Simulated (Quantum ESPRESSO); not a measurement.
# CdS (Greenockite): zone-centre phonons, part 2 of 3

Which modes does CdS (Greenockite) have at the zone centre?

Quantum ESPRESSO 7.5; DFT LDA, scalar-relativistic, plane waves, GBRV ultrasoft pseudopotentials.

So far. Step 2 (A first look): A gap of 0.88 eV opens on this mesh, so the crystal is taken as an insulator; the start stands at -3.2 GPa. Step 4 (Ground state): The cell stands at 0.16 GPa, close enough for phonons.

The database entry behind the starting cell differs from later determinations by our own check (about 0.35 % long), so it need not match the best structure at ambient conditions.

## Step 5: Linear response at Γ

At q = 0 one unit cell holds all displacements; symmetry groups them into irreducible representations that are solved one by one. The response to a field gives ε∞ and the Born charges, which polar modes need.

ph.in

```
phonons
&inputph
   prefix = 'x'
   outdir = './tmp'
   fildyn = 'g.dyn'
   tr2_ph = 1.0d-18
   epsil = .true.
/
0.000000000000 0.000000000000 0.000000000000
```

On the command line:

```bash
> OMP_NUM_THREADS=1 mpirun -n 4 ph.x -nk 4 -in ph.in > ph.out
```

The log of the run:

```text
[banners, grids, parts of the stress and lines that vanish by symmetry left out]
[banner, memory and clock lines left out]
Program PHONON v.7.5

     ./tmp/x.save/

     IMPORTANT: XC functional enforced from input :
     Exchange-correlation= PZ
                           (   1   1   0   0   0   0   0)
     Any further DFT definition will be discarded
     Please, verify this is what you really want

     G-vector sticks info

     negative rho (up, down):  4.130E-02 0.000E+00
     Reading collected, re-writing distributed wavefunctions in ./tmp/

     Number and degeneracy of irreps per q-point
       N         xq(1)         xq(2)         xq(3)   N irreps
       1   0.000000000   0.000000000   0.000000000       8
        1   1   1   1   2   2   2   2

     Calculation of q =    0.0000000   0.0000000   0.0000000

     phonons

     bravais-lattice index     =            0
     lattice parameter (alat)  =       7.6931  a.u.
     unit-cell volume          =     642.2856 (a.u.)^3
     number of atoms/cell      =            4
     number of atomic types    =            2
     kinetic-energy cut-off    =      50.0000  Ry
     charge density cut-off    =     400.0000  Ry
     convergence threshold     =      1.0E-18
     beta                      =       0.7000
     number of iterations used =            4
     Exchange-correlation= PZ
                           (   1   1   0   0   0   0   0)

     celldm(1)=    7.69306  celldm(2)=    0.00000  celldm(3)=    0.00000
     celldm(4)=    0.00000  celldm(5)=    0.00000  celldm(6)=    0.00000

     crystal axes: (cart. coord. in units of alat)
               a(1) = (  1.0000  0.0000  0.0000 )
               a(2) = ( -0.5000  0.8660  0.0000 )
               a(3) = (  0.0000  0.0000  1.6289 )

     reciprocal axes: (cart. coord. in units 2 pi/alat)
               b(1) = (  1.0000  0.5774 -0.0000 )
               b(2) = (  0.0000  1.1547  0.0000 )
               b(3) = (  0.0000 -0.0000  0.6139 )

     Atoms inside the unit cell:

     Cartesian axes

     site n.  atom      mass           positions (alat units)
        1  Cd    112.4140   tau(    1) = (   -0.00000    0.57735   -0.00096  )
        2  Cd    112.4140   tau(    2) = (    0.50000    0.28868    0.81350  )
        3  S      32.0600   tau(    3) = (   -0.00000    0.57735    0.61180  )
        4  S      32.0600   tau(    4) = (    0.50000    0.28868    1.42627  )

     Computing dynamical matrix for
                    q = (   0.0000000   0.0000000   0.0000000 )

     13 Sym.Ops. (with q -> -q+G )

     G cutoff =  599.6505  (  86725 G-vectors)     FFT grid: ( 50, 50, 80)
     G cutoff =  299.8252  (  30705 G-vectors)  smooth grid: ( 36, 36, 60)
     number of k points=    36
                       cart. coord. in units 2pi/alat
        k(    1) = (   0.0000000   0.0000000   0.0000000), wk =   0.0061728
        k(    2) = (   0.0000000   0.0000000   0.1534756), wk =   0.0123457
        k(    3) = (   0.0000000   0.0000000  -0.3069512), wk =   0.0061728
        [... further k-points left out ...]

     PseudoPot. # 1 for Cd read from file:
     ./pseudo/Cd.upf
     Pseudo is Ultrasoft + core correction, Zval = 12.0

     PseudoPot. # 2 for S  read from file:
     ./pseudo/S.upf
     Pseudo is Ultrasoft + core correction, Zval =  6.0

     Mode symmetry, C_6v (6mm)  point group:

     Electric field:
     Dielectric constant
     Born effective charges as d Force / d E

     Atomic displacements:
     There are    8 irreducible representations

     Representation     1      1 modes -  To be done

     Representation     2      1 modes -  To be done

     Representation     3      1 modes -  To be done

     Representation     4      1 modes -  To be done

     Representation     5      2 modes -  To be done

     Representation     6      2 modes -  To be done

     Representation     7      2 modes -  To be done

     Representation     8      2 modes -  To be done

     Alpha used in Ewald sum =   2.8000

     negative rho (up, down):  4.130E-02 0.000E+00

     Electric Fields Calculation

      iter #   1   av.it.:   8.7
      thresh= 1.000E-02 alpha_mix =  0.700 |ddv_scf|^2 =  1.015E-07

      [... iterations left out ...]
      iter #  10   av.it.:  18.6
      thresh= 1.014E-10 alpha_mix =  0.700 |ddv_scf|^2 =  7.729E-20

     End of electric fields calculation

          Dielectric constant in cartesian axis

          (       6.921865652       0.000000000       0.000000000 )
          (      -0.000000000       6.921865653       0.000000000 )
          (       0.000000000      -0.000000000       7.059494577 )

          Effective charges (d Force / dE) in cartesian axis without acoustic sum rule applied (asr)

           atom    1  Cd    Mean Z*:        2.11475
      Ex  (        2.08010        0.00000        0.00000 )
      Ey  (        0.00000        2.08010       -0.00000 )
      Ez  (        0.00000       -0.00000        2.18407 )
           atom    2  Cd    Mean Z*:        2.11475
      Ex  (        2.08010        0.00000        0.00000 )
      Ey  (        0.00000        2.08010       -0.00000 )
      Ez  (       -0.00000        0.00000        2.18407 )
           atom    3  S     Mean Z*:       -2.12534
      Ex  (       -2.08944        0.00000       -0.00000 )
      Ey  (        0.00000       -2.08944        0.00000 )
      Ez  (        0.00000        0.00000       -2.19715 )
           atom    4  S     Mean Z*:       -2.12534
      Ex  (       -2.08944        0.00000        0.00000 )
      Ey  (        0.00000       -2.08944       -0.00000 )
      Ez  (       -0.00000       -0.00000       -2.19715 )

          Effective charges Sum: Mean:       -0.02118
             -0.01869        0.00000       -0.00000
              0.00000       -0.01869       -0.00000
              0.00000       -0.00000       -0.02616

          Effective charges (d Force / dE) in cartesian axis with asr applied:
           atom    1  Cd    Mean Z*:        2.12005
      E*x (        2.08477       -0.00000        0.00000 )
      E*y (        0.00000        2.08477       -0.00000 )
      E*z (        0.00000       -0.00000        2.19061 )
           atom    2  Cd    Mean Z*:        2.12005
      E*x (        2.08477       -0.00000        0.00000 )
      E*y (        0.00000        2.08477       -0.00000 )
      E*z (       -0.00000        0.00000        2.19061 )
           atom    3  S     Mean Z*:       -2.12005
      E*x (       -2.08477       -0.00000       -0.00000 )
      E*y (       -0.00000       -2.08477        0.00000 )
      E*z (        0.00000        0.00000       -2.19061 )
           atom    4  S     Mean Z*:       -2.12005
      E*x (       -2.08477        0.00000        0.00000 )
      E*y (        0.00000       -2.08477       -0.00000 )
      E*z (       -0.00000        0.00000       -2.19061 )

     Representation #   1 mode #   1

     Self-consistent Calculation

      iter #   1   av.it.:   6.3
      thresh= 1.000E-02 alpha_mix =  0.700 |ddv_scf|^2 =  2.456E-07

      [... iterations left out ...]
      iter #   9   av.it.:  16.6
      thresh= 4.230E-10 alpha_mix =  0.700 |ddv_scf|^2 =  2.566E-19

     End of self-consistent calculation

     Convergence has been achieved

     Representation #   2 mode #   2

     Self-consistent Calculation

      iter #   1   av.it.:   6.8
      thresh= 1.000E-02 alpha_mix =  0.700 |ddv_scf|^2 =  2.556E-06

      [... iterations left out ...]
      iter #  10   av.it.:  16.8
      thresh= 2.828E-10 alpha_mix =  0.700 |ddv_scf|^2 =  3.892E-19

     End of self-consistent calculation

     Convergence has been achieved

     Representation #   3 mode #   3

     Self-consistent Calculation

      iter #   1   av.it.:   8.1
      thresh= 1.000E-02 alpha_mix =  0.700 |ddv_scf|^2 =  3.738E-05

      [... iterations left out ...]
      iter #  11   av.it.:  15.4
      thresh= 1.921E-10 alpha_mix =  0.700 |ddv_scf|^2 =  4.283E-20

     End of self-consistent calculation

     Convergence has been achieved

     Representation #   4 mode #   4

     Self-consistent Calculation

[...]
[... iterations left out ...]
[...]
End of self-consistent calculation

     Convergence has been achieved

     Representation #   5 modes #   5   6

     Self-consistent Calculation

[...]
[... iterations left out ...]
[...]
End of self-consistent calculation

     Convergence has been achieved

     Representation #   6 modes #   7   8

     Self-consistent Calculation

[...]
[... iterations left out ...]
[...]
End of self-consistent calculation

     Convergence has been achieved

     Representation #   7 modes #   9  10

     Self-consistent Calculation

      iter #   1   av.it.:   7.0
      thresh= 1.000E-02 alpha_mix =  0.700 |ddv_scf|^2 =  7.884E-07

      [... iterations left out ...]
      iter #   8   av.it.:  17.3
      thresh= 3.196E-10 alpha_mix =  0.700 |ddv_scf|^2 =  5.241E-20

     End of self-consistent calculation

     Convergence has been achieved

     Representation #   8 modes #  11  12

     Self-consistent Calculation

      iter #   1   av.it.:   6.8
      thresh= 1.000E-02 alpha_mix =  0.700 |ddv_scf|^2 =  8.485E-08

      [... iterations left out ...]
      iter #   8   av.it.:  18.1
      thresh= 2.638E-10 alpha_mix =  0.700 |ddv_scf|^2 =  2.956E-20

     End of self-consistent calculation

     Convergence has been achieved

     Number of q in the star =    1
     List of q in the star:
          1   0.000000000   0.000000000   0.000000000

          Dielectric constant in cartesian axis

          (       6.921865652       0.000000000       0.000000000 )
          (      -0.000000000       6.921865653       0.000000000 )
          (       0.000000000      -0.000000000       7.059494577 )

          Effective charges (d Force / dE) in cartesian axis without acoustic sum rule applied (asr)

           atom    1  Cd    Mean Z*:        2.11475
      Ex  (        2.08010        0.00000        0.00000 )
      Ey  (        0.00000        2.08010       -0.00000 )
      Ez  (        0.00000       -0.00000        2.18407 )
           atom    2  Cd    Mean Z*:        2.11475
      Ex  (        2.08010        0.00000        0.00000 )
      Ey  (        0.00000        2.08010       -0.00000 )
      Ez  (       -0.00000        0.00000        2.18407 )
           atom    3  S     Mean Z*:       -2.12534
      Ex  (       -2.08944        0.00000       -0.00000 )
      Ey  (        0.00000       -2.08944        0.00000 )
      Ez  (        0.00000        0.00000       -2.19715 )
           atom    4  S     Mean Z*:       -2.12534
      Ex  (       -2.08944        0.00000        0.00000 )
      Ey  (        0.00000       -2.08944       -0.00000 )
      Ez  (       -0.00000       -0.00000       -2.19715 )

          Effective charges Sum: Mean:       -0.02118
             -0.01869        0.00000       -0.00000
              0.00000       -0.01869       -0.00000
              0.00000       -0.00000       -0.02616

          Effective charges (d Force / dE) in cartesian axis with asr applied:
           atom    1  Cd    Mean Z*:        2.12005
      E*x (        2.08477       -0.00000        0.00000 )
      E*y (        0.00000        2.08477       -0.00000 )
      E*z (        0.00000       -0.00000        2.19061 )
           atom    2  Cd    Mean Z*:        2.12005
      E*x (        2.08477       -0.00000        0.00000 )
      E*y (        0.00000        2.08477       -0.00000 )
      E*z (       -0.00000        0.00000        2.19061 )
           atom    3  S     Mean Z*:       -2.12005
      E*x (       -2.08477       -0.00000       -0.00000 )
      E*y (       -0.00000       -2.08477        0.00000 )
      E*z (        0.00000        0.00000       -2.19061 )
           atom    4  S     Mean Z*:       -2.12005
      E*x (       -2.08477        0.00000        0.00000 )
      E*y (        0.00000       -2.08477       -0.00000 )
      E*z (       -0.00000        0.00000       -2.19061 )

     Diagonalizing the dynamical matrix

     q = (    0.000000000   0.000000000   0.000000000 )

 **************************************************************************
     freq (    1) =      -0.207021 [THz] =      -6.905484 [cm-1]
     freq (    2) =      -0.190207 [THz] =      -6.344613 [cm-1]
     freq (    3) =      -0.190207 [THz] =      -6.344613 [cm-1]
     freq (    4) =       1.201531 [THz] =      40.078773 [cm-1]
     freq (    5) =       1.201531 [THz] =      40.078773 [cm-1]
     freq (    6) =       4.120964 [THz] =     137.460571 [cm-1]
     freq (    7) =       7.318123 [THz] =     244.106306 [cm-1]
     freq (    8) =       7.535511 [THz] =     251.357594 [cm-1]
     freq (    9) =       7.535511 [THz] =     251.357594 [cm-1]
     freq (   10) =       7.941581 [THz] =     264.902628 [cm-1]
     freq (   11) =       7.941581 [THz] =     264.902628 [cm-1]
     freq (   12) =       9.308582 [THz] =     310.500870 [cm-1]
 **************************************************************************

     Mode symmetry, C_6v (6mm)  point group:

     freq (   1-   1) =         -6.9  [cm-1]   --> A_1             I+R
     freq (   2-   3) =         -6.3  [cm-1]   --> E_1             I+R
     freq (   4-   5) =         40.1  [cm-1]   --> E_2             R
     freq (   6-   6) =        137.5  [cm-1]   --> B_1
     freq (   7-   7) =        244.1  [cm-1]   --> A_1             I+R
     freq (   8-   9) =        251.4  [cm-1]   --> E_1             I+R
     freq (  10-  11) =        264.9  [cm-1]   --> E_2             R
     freq (  12-  12) =        310.5  [cm-1]   --> B_1
```

The job ended after 18 min (4 MPI ranks of Arm Neoverse V1, shared host; 73 min of CPU time).

This step gave:

```yaml
miss_of_the_charge_sum_rule: 0.02616 e
largest_acoustic_frequency_at_the_zone_centre_before_the_sum_rule: -6.91 cm⁻¹
highest_optical_zone_centre_mode_no_lo_to_term: 310.5 cm⁻¹
lowest_optical_zone_centre_mode: 40.08 cm⁻¹
mean_high_frequency_dielectric_constant: 6.968
largest_born_charge_in_size_third_of_the_trace: 2.125 e
```

Born charge (rows field, columns displacement), before the sum rule (e), principal values of the symmetric part by kind of site:

```
atom  atoms with these values    low  middle   high   mean
 Cd1                        2   2.08    2.08   2.18   2.11
  S3                        2  -2.20   -2.09  -2.09  -2.13
```

In full for Cd1:

```
2.08 0.00 0.00
0.00 2.08 0.00
0.00 0.00 2.18
```

High-frequency dielectric tensor:

```
6.92 0.00 0.00
0.00 6.92 0.00
0.00 0.00 7.06
```

The acoustic modes at Γ come out as far as 6.9 cm⁻¹ from zero, where they should vanish, a small numerical error; the Born charges miss their sum rule by 0.026 e, which is fair.

## Step 6: Modes with the sum rule

A rigid shift of the crystal must cost nothing, but grids and finite bases break this; the acoustic sum rule is imposed before the matrix is diagonalised again. With Born charges the intensities follow, and the static dielectric tensor.

dynmat.in

```
&input
   fildyn = 'g.dyn'
   asr = 'crystal'
   fileig = 'dynmat.eig'
   lperm = .true.
/
```

On the command line:

```bash
> dynmat.x -in dynmat.in > dynmat.out
```

The log of the run:

```text
[banner, memory and clock lines left out]
Program DYNMAT v.7.5

     Reading Dynamical Matrix from file g.dyn
     ...Force constants read
     ...epsilon and Z* read
     Acoustic Sum Rule: || Z*(ASR) - Z*(orig)|| =    1.859538E-02
     Acoustic Sum Rule: ||dyn(ASR) - dyn(orig)||=    5.251821E-04
     A direction for q was not specified:TO-LO splitting will be absent

     Polarizability (A^3 units)
     multiply by 0.334532 for Clausius-Mossotti correction
        44.851843   -0.000000    0.000000
         0.000000   44.851843   -0.000000
         0.000000    0.000000   45.894236

     IR activities are in (D/A)^2/amu units

# mode   [cm-1]    [THz]      IR
    1     -0.00   -0.0000    0.0000
    2      0.00    0.0000    0.0000
    3      0.00    0.0000    0.0000
    4     40.08    1.2015    0.0000
    5     40.08    1.2015    0.0000
    6    137.46    4.1210    0.0000
    7    244.07    7.3170    8.8764
    8    251.31    7.5342    8.0393
    9    251.31    7.5342    8.0393
   10    264.90    7.9416    0.0000
   11    264.90    7.9416    0.0000
   12    310.50    9.3086    0.0000

Electronic dielectric permittivity tensor (relative, adimensional)
         6.921866   -0.000000    0.000000
         0.000000    6.921866   -0.000000
         0.000000    0.000000    7.059495

 ... with zone-center polar mode contributions
         9.774268    0.000000    0.000000
         0.000000    9.774268   -0.000000
         0.000000   -0.000000   10.398611

[end of the log left out, with the tail of the file of modes that dynmat.x writes under the same name]
```

It took 0.47 s on 1 thread.

Read from the output:

```yaml
mean_static_dielectric_constant: 9.982
```

Unit eigenvectors of the mass-weighted matrix after the sum rule; no LO-TO term. Modes at Γ, with each element's share of the kinetic energy:

```
mode  frequency (cm⁻¹)  symmetry  Cd %  S %
   1               0.0  acoustic    78   22
   2               0.0  acoustic    78   22
   3               0.0  acoustic    78   22
   4              40.1        E2    83   17
   5              40.1        E2    83   17
   6             137.5        B1    97    3
   7             244.1        A1    22   78
   8             251.3        E1    22   78
   9             251.3        E1    22   78
  10             264.9        E2    17   83
  11             264.9        E2    17   83
  12             310.5        B1     3   97
```

Displacements in mode 4 (40.1 cm⁻¹), the largest set to 1:
```
Cd1  0.38  1.00  0.00
Cd2 -0.38 -1.00  0.00
S3  -0.33 -0.86  0.00
S4   0.33  0.86  0.00
```

Displacements in mode 6 (137.5 cm⁻¹), the largest set to 1:
```
Cd1  0.00  0.00  1.00
Cd2  0.00  0.00 -1.00
S3   0.00  0.00  0.34
S4   0.00  0.00 -0.34
```

Degenerate modes summed, no LO-TO term. Infrared lines, with heights relative to the strongest:

```
position (cm⁻¹)  lines merged  label  IR intensity, relative
             40             2     E2                     0.0
            137             1     B1                     0.0
            244             1     A1                      55
            251             2     E1                     100
            265             2     E2                     0.0
            310             1     B1                     0.0
```

Static dielectric tensor (ions relaxed, fixed cell):

```
 9.77  0.00  0.00
 0.00  9.77  0.00
 0.00  0.00 10.40
```

The rule moves no optical mode by more than 0.1 cm⁻¹.

(Part 2 of 3 ends here.)

[Host names and launcher messages were left out of these logs when they were recorded.]

[Logs are printed without paths, hosts, clocks, repeated set-up lines and the standing remarks that a program may print on its own settings, such as how far it seeks lower states.]

[Hosts, paths, dates, database ids (printed as entryN), source tags and the programs' standing remarks are cut or masked in the printed files.]
